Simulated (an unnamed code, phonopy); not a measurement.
# CuI (Marshite, F-43m): phonons against volume, part 4 of 4

Aim: how the vibrations of CuI (Marshite) shift with volume, and the expansion that follows.

unnamed code; DFT PBE, scalar-relativistic, plane waves, PAW.

So far. Step 13 (Lattice dynamics at this volume, V/V0 0.97): No mode is imaginary beyond numerical noise at the solved wavevectors. The highest zone-centre mode (no LO–TO term) moved by +9.6 % for a volume change of -3.0 %. Step 14 (Single point at a scaled cell, V/V0 1.05): The run ends at a pressure of -1.67 GPa.

The database entry behind the starting cell differs from later determinations by our own check (about 0.15 % long (mineral sample)), so it need not match the best structure at ambient conditions.

## 15. Phonons, V/V0 1.05

Phonons at this volume give one point of F(V, T); meshes stay fixed along the series.

input.yaml

```yaml
crystal:
  lattice:
    - [0.0, 3.0893040706, 3.0893040706]
    - [3.0893040706, 0.0, 3.0893040706]
    - [3.0893040706, 3.0893040706, 0.0]
  atoms:
    - { symbol: Cu, position: [0.25, 0.25, 0.25] }
    - { symbol: I, position: [0.0, 0.0, 0.0] }
kpoints:
  mp_grid: { grid: [8, 8, 8] }
hamiltonian:
  xc: pbe
scf:
  occupations: { method: fixed }
output:
  eigenvalues: true
phonons:
  method: dfpt
  dielectric: true
  rigid_motions: translations
  qmesh: [4, 4, 4]
  temperatures: { t_max: 1000, t_step: 50 }
  qpath:
    path:
      - [[0.0, 0.0, 0.0], [-0.5, -0.5, 0.0], [-0.375, -0.375, 0.25]]
      - [[-0.375, 0.0, 0.375], [0.0, 0.0, 0.0], [0.0, 0.0, 0.5], [-0.5, -0.25, 0.25], [-0.5, -0.5, 0.0]]
    npoints: 10
```

Command:

```bash
$ dft run input.yaml --threads 4 --pin off --max-ram 8192MiB --backend cpu --events-out ev --progress --plain --runs-dir out
```

Numbers of over 12 decimals in the logs are rounded to 6 here.

The log of the run:

```text
[...]
Crystal: 2 atoms, lattice volume = 58.967 Å³
Basis set: ecut = 420 eV, 1139 PW (Γ), exchange–correlation on 60×60×60 points (8 copies of the dense FFT grid, shifted against one another)
Bands: 22, of which v1, the nominal top of the filled ones, is band 18 counted from 1 (17 counted from 0)
Symmetry: 24 space group operations
[...]
optical modes at Γ + LO–TO along q̂ = [0.0000, 1.0000, 0.0000]:
      ω (cm⁻¹)  modes    IR ((D/Å)²/amu)
        103.80      2             1.5308
        123.21      1             0.7654
  optical modes at Γ + LO–TO along q̂ = [0.0000, 0.0000, 1.0000]:
      ω (cm⁻¹)  modes    IR ((D/Å)²/amu)
        103.80      2             1.5308
        123.21      1             0.7654
--- Phonons (arbitrary-q DFPT): 8 irreducible q on the 4×4×4 mesh ---
[...]
interpolated dispersion: 63 rows × 6 modes
[...]
[key lines of the parts left out:]
SCF converged after 8 iterations
Free energy (F): -14138.350906 eV
Fermi energy:    7.359472 eV
```

Run time: 3.3 min. Hardware: 4 threads of Arm Neoverse V1, shared host; peak memory 1.7 GiB; 13 min of CPU time.

LO-TO term included. Phonon branches along the path, in cm⁻¹:

```
    point  branch 1  branch 2  branch 3  branch 4  branch 5  branch 6
        Γ         0         0         0       104       104       123
  halfway        42        42        69       108       108       123
        X        50        50       106       112       113       113
  halfway        50        54       105       109       112       117
        U        49        58       102       109       111       120
jump to K        49        58       102       109       111       120
  halfway        33        48        73       106       110       121
        Γ         0         0         0       104       104       123
  halfway        30        30        69       106       106       122
        L        39        39        97       108       108       119
  halfway        47        54        94       110       112       119
        W        56        57       102       105       114       119
  halfway        53        54       104       107       114       118
        X        50        50       106       112       113       113
```

The phonon branches as a text plot (rows in cm⁻¹):

```
    121 |***********    **************************************
    116 |           ****                                 ********
    110 |      *******************                *******     ***
    105 |******      ****      ********************      ********
    100 |           *    ***                             ***
     95 |         **        *                   *********
     90 |        *           **                *
     85 |                                     *
     80 |       *              *             *
     74 |                       *
     69 |      *                            *
     64 |                        *
     59 |    **          ****              *            ****
     54 |              **    ***                      *********
     49 |        ***********    * **                ****       **
     44 |   *  **           ***  *        *        ***
     38 |                      *               *****
     33 |    **                 * ***    *   **
     28 |  **                    *          *
     23 |                           *      *
     18 |  *                      ** *  * *
     13 | *                         **   *
      8 | *                          *  *
      3 |*                            **
         Γ           X  U|K            Γ         L        W     X
```

No mode is imaginary beyond numerical noise at the solved wavevectors. The highest zone-centre mode (no LO–TO term) moved by -15.2 % for a volume change of +5.0 %.

## 16. Mode Grüneisen parameters

This step: DFT PBE, scalar-relativistic, plane waves, PAW (phonopy 4.10.0).

Numbers from this step:

```yaml
share_of_modes_with_a_negative_grueneisen_parameter: 0.23
```

Mean Grüneisen, by row:

```
T (K)  heat-capacity-weighted mean  root mean square
   50                        1.014             1.755
  100                        1.435              2.03
  200                        1.551             2.101
  300                        1.573             2.114
  500                        1.584             2.121
  800                        1.588             2.123
```

The mean mode Grueneisen parameter by wavenumber:

```
wavenumber (cm⁻¹)  mean mode Grueneisen parameter
              2.3                               -
              7.0                               -
             11.6                          -0.464
             16.2                          -0.118
             20.9                          -0.321
             25.5                         -0.0417
             30.2                          -0.354
             34.8                          -0.566
             39.4                          -0.572
             44.1                          -0.404
             48.7                          -0.354
             53.3                          0.0246
             58.0                           0.451
             62.6                            1.21
             67.3                            1.44
             71.9                            1.58
             76.5                            1.51
             81.2                            1.57
             85.8                            1.57
             90.5                            1.61
             95.1                            1.67
             99.7                            1.59
            104.4                            1.72
            109.0                             1.9
            113.7                            2.02
            118.3                            2.09
            122.9                            2.58
            127.6                            2.93
            132.2                            3.05
            136.8                            2.61
```

Volume series, by row:

```
 V/V0  V (Å³/atom)  pressure (GPa)  E - E0 (meV/atom)  gap (eV)  zero-point energy (meV/atom)  lowest on the path (cm⁻¹)  highest at Gamma without the LO-TO term (cm⁻¹)
 0.97        27.24           1.287              3.287     1.182                         19.09                          0                                           134.1
0.985        27.66           0.614              0.804      1.14                          18.5                          0                                           128.2
    1        28.08           0.001                  0     1.101                         17.92                          0                                           122.4
1.015         28.5          -0.557              0.742     1.063                         17.35                          0                                           116.8
 1.03        28.92          -1.065              2.887     1.027                         16.79                          0                                           111.1
 1.05        29.48          -1.672                7.7     0.982                         16.05                          0                                           103.8
```

Optical frequency at Gamma without the LO-TO term, mode 4 against V/V0:

```
  V/V0  optical frequency at Gamma without the LO-TO term, mode 4 (cm⁻¹)
0.9700                                                               134
0.9850                                                               128
1.0000                                                               122
1.0150                                                               117
1.0300                                                               111
1.0500                                                               104
```

Grüneisen at points, by row:

```
point  branch  frequency (cm⁻¹)  mode Grüneisen parameter
    Γ       4             122.4                      3.13
    Γ       6             137.9                      2.25
    X       1              49.3                     -0.82
    X       3             118.4                      2.16
    X       4             122.9                      1.79
    X       5             132.8                      3.11
    U       1              47.6                     -0.73
    U       2              59.6                       0.4
    U       3             111.8                      1.89
    U       4             120.7                      2.12
    U       5               131                      3.14
    U       6             138.4                      2.89
    K       1              47.6                     -0.73
    K       2              59.6                       0.4
    K       3             111.8                      1.89
    K       4             120.7                      2.12
    K       5               131                      3.14
    K       6             138.4                      2.89
    L       1                37                     -1.17
    L       3             104.1                      1.31
    L       4             127.3                      3.17
    L       6             134.2                      2.43
    W       1              57.5                      -0.1
    W       2              57.9                      0.37
    W       3             113.9                      2.25
    W       4             114.7                      1.81
    W       5             133.6                      3.08
    W       6             138.4                      2.88
```

## 17. Free-energy fit

Numbers from this step:

```yaml
volume_expansion_coefficient_at_300_k: 74.85 1e-6/K
isothermal_bulk_modulus_at_300_k: 32.61 GPa
c_p_at_300_k: 25.45 J/mol-atom/K
grueneisen_parameter_at_300_k: 1.722
```

The energy (each curve on its own zero) by volume; values in meV/atom:

```
volume (Å³/atom)  static  F at 0 K  F at 300 K  F at 600 K
          27.237    3.29      4.76        8.15        12.8
          27.659     0.8      1.69        3.88        6.83
          28.080       0       0.3        1.21        2.37
          28.501    0.74      0.48        0.01       -0.68
          28.922    2.89      2.06         0.1       -2.56
          29.484     7.7      6.14        2.07       -3.34
```

Phonopy-qha, vinet fit of F(V) at each temperature; no electronic free energy. Qha vinet, by row:

```
T (K)  fitted volume (Å³/atom)  alpha_V (1e-6/K)  B_T (GPa)  C_P (J/mol-atom/K)  Grueneisen
   75                    28.27             39.36      37.35               18.73       1.339
  100                     28.3             49.68      36.87               21.28       1.482
  125                    28.34             55.94      36.37               22.67       1.554
  150                    28.38             60.19      35.86               23.51       1.597
  175                    28.43             63.41      35.34               24.06       1.627
  200                    28.47             66.08      34.81               24.47       1.651
  225                    28.52             68.44      34.27               24.78        1.67
  250                    28.57             70.64      33.72               25.03       1.688
  275                    28.62             72.76      33.17               25.25       1.705
  300                    28.68             74.85      32.61               25.45       1.722
  325                    28.73             76.96      32.04               25.64       1.738
  350                    28.79             79.11      31.47               25.82       1.754
  375                    28.84             81.33      30.88                  26        1.77
  400                     28.9             83.63      30.29               26.18       1.786
  425                    28.96             86.02       29.7               26.36       1.802
  450                    29.03             88.54      29.09               26.55       1.819
  475                    29.09             91.18      28.47               26.75       1.837
  500                    29.16             93.98      27.85               26.96       1.854
```

Table of volume expansion coefficient, phonopy-qha, Vinet by temperature:

```
temperature (K)  volume expansion coefficient, phonopy-qha, Vinet (1e-6/K)
             75                                                       39.4
            100                                                       49.7
            125                                                       55.9
            150                                                       60.2
            175                                                       63.4
            200                                                       66.1
            225                                                       68.4
            250                                                       70.6
            275                                                       72.8
            300                                                       74.8
            325                                                       77.0
            350                                                       79.1
            375                                                       81.3
            400                                                       83.6
            425                                                       86.0
            450                                                       88.5
            475                                                       91.2
            500                                                       94.0
```

The fit gives a volume expansion of 74.8 × 10⁻⁶/K at 300 K.

## 18. What came out

| Quantity | Value |
| --- | --- |
| volume expansion coefficient at 300 K | 74.85 1e-6/K |
| isothermal bulk modulus at 300 K | 32.61 GPa |
| C_P at 300 K | 25.45 J/mol-atom/K |
| Grüneisen parameter at 300 K | 1.722 |
| mean mode Grüneisen parameter at 300 K | 1.57 |

Near room temperature CuI (Marshite) expands by 74.8 × 10⁻⁶/K in volume by PBE, with C_P = 25.5 J/(mol K) per mole of atoms and B_T = 32.6 GPa. The table stops at 500 K because beyond it the fitted volume comes within 1 % of the largest computed cell, where the fit loses its support. C_P at room temperature is 102 % of the classical 3R an atom. The heat-capacity-weighted Grüneisen parameter goes from 1.01 at 50 K to 1.59 at 800 K; 23 % of the modes stiffen on expansion. Weighting γ by the density of states and each mode's heat capacity at 300 K, the lowest third of the frequency range (cuts at 50 and 90 cm⁻¹) pulls the cell inward, while the rest pushes it outward. Among the labelled points γ is largest for branch 4 at L (127 cm⁻¹, 3.2) and most negative for branch 1 at L (37 cm⁻¹, -1.2). The log warns that the k-mesh is coarse for the response calculation and asks for a check on a denser one. The interpolation has no quadrupole term, so branches near the zone centre are less sure, since this crystal has sites that are not centres of inversion.

Computed beside measured:

```
              quantity  measured             PBE
lattice constant a (Å)     6.053  6.079 (+0.4 %)
```

Measured values from arxiv:2305.18931 (2023).

Verdict: The lattice constant a is off by +0.4 %: good agreement. The grades are ours: good and fair within 0.7 and 1.5 % for the lattice constant a. Zero-point motion and thermal expansion are not in the computed lattice constants. As a rule both would widen the computed cell, so the excess over experiment is if anything larger than shown.

[Logs are printed without paths, hosts, clocks, repeated set-up lines and the standing remarks that a program may print on its own settings, such as how far it seeks lower states.]

[Hosts, paths, dates, database ids (printed as entryN), source tags and the programs' standing remarks are cut or masked in the printed files.]

[A step with changed settings may run another functional than the one named; its input shows which.]


